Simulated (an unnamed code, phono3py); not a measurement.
# CeO2: kappa at 300 K against mesh points along each axis, fitted and tested on a withheld row

System: CeO2, 1 Ce and 2 O in the cell, space group Fm-3m. Cell as run: a = 3.845, b = 3.845, c = 3.845 Å, angles 60.0, 60.0, 60.0°, 3 atoms.

Method: DFT r2SCAN, scalar-relativistic, plane waves, PAW (unnamed code and phono3py 4.10.0). The last step of the mesh series (19 to 23) moves κ at 300 K by +1.3 %, while the coarsest mesh gives 74 % of the densest value. A measured thermal conductivity near room temperature is 10.8 W/m/K (arXiv:1611.05481); the calculated 11.8 W/m/K differs by +10 %.

The table, with one value held back:

| mesh points along each axis | kappa at 300 K (W/m/K) |
| --- | --- |
| 5 | 9.051 |
| 7 | 10.550 |
| 11 | 11.430 |
| 13 | ? |
| 19 | 11.990 |
| 23 | 12.150 |

Fit the rows given and predict the kappa at 300 K at mesh points along each axis = 13.

**Law.** Long-wave acoustic modes are sampled better as the mesh grows, and once it is fine enough the error, of either sign, shrinks roughly as 1/N, with N the points along one axis; the coarsest meshes are left out. In symbols, κ = c0 + c1 (10/N), with kappa at 300 K in W/m/K.

**Fit.** Least squares on 3 rows: the means are 0.623397 for 10/N and 11.8567 for the value; the sums about the means are Sxx = 0.126621 and Sxy = -0.190167. So c1 = Sxy/Sxx = -1.50186 and c0 = 11.8567 − c1 × 0.623397 = 12.7929.

| mesh points along each axis | 10/N | computed | fit | computed − fit |
| --- | --- | --- | --- | --- |
| 11 | 0.90909 | 11.430 | 11.4276 | 0.0024 |
| 19 | 0.52632 | 11.990 | 12.0024 | -0.0124 |
| 23 | 0.43478 | 12.150 | 12.1399 | 0.0101 |

The intercept, 12.8 W/(m K), estimates κ on an infinitely fine mesh; it is a rough extrapolation, since κ also wobbles from mesh to mesh.

**Prediction.** At mesh points along each axis = 13, 10/N = 0.76923, so the law predicts 11.6376 W/m/K. The computed value is 11.570 W/m/K, 0.0676 below the prediction (0.6 % of it). The row lies between fitted rows, so this is an interpolation.

So the prediction fails: the law follows the fitted rows but not this one.

Measured cost of this study's runs, whether or not they are used above (phono3py, three-phonon scattering from given force constants, r2SCAN, CeO2, 3 atoms in the unit cell, supercell 6×6×6, third-order supercell 3×3×3), all on 8 threads of Arm Neoverse V1, shared host:

| dense mesh | runs | wall time |
| --- | --- | --- |
| 19×19×19 | 3 | 82 to 85 s each |
| 13×13×13 | 1 | 14 s |
| 23×23×23 | 1 | 4.2 min |

Each time is that of one step. Some steps read the files of earlier runs, which need not all be listed here.

[Hosts, paths, dates, database ids (printed as entryN), source tags and the programs' standing remarks are cut or masked in the printed files.]

[A step with changed settings may run another functional than the one named; its input shows which.]
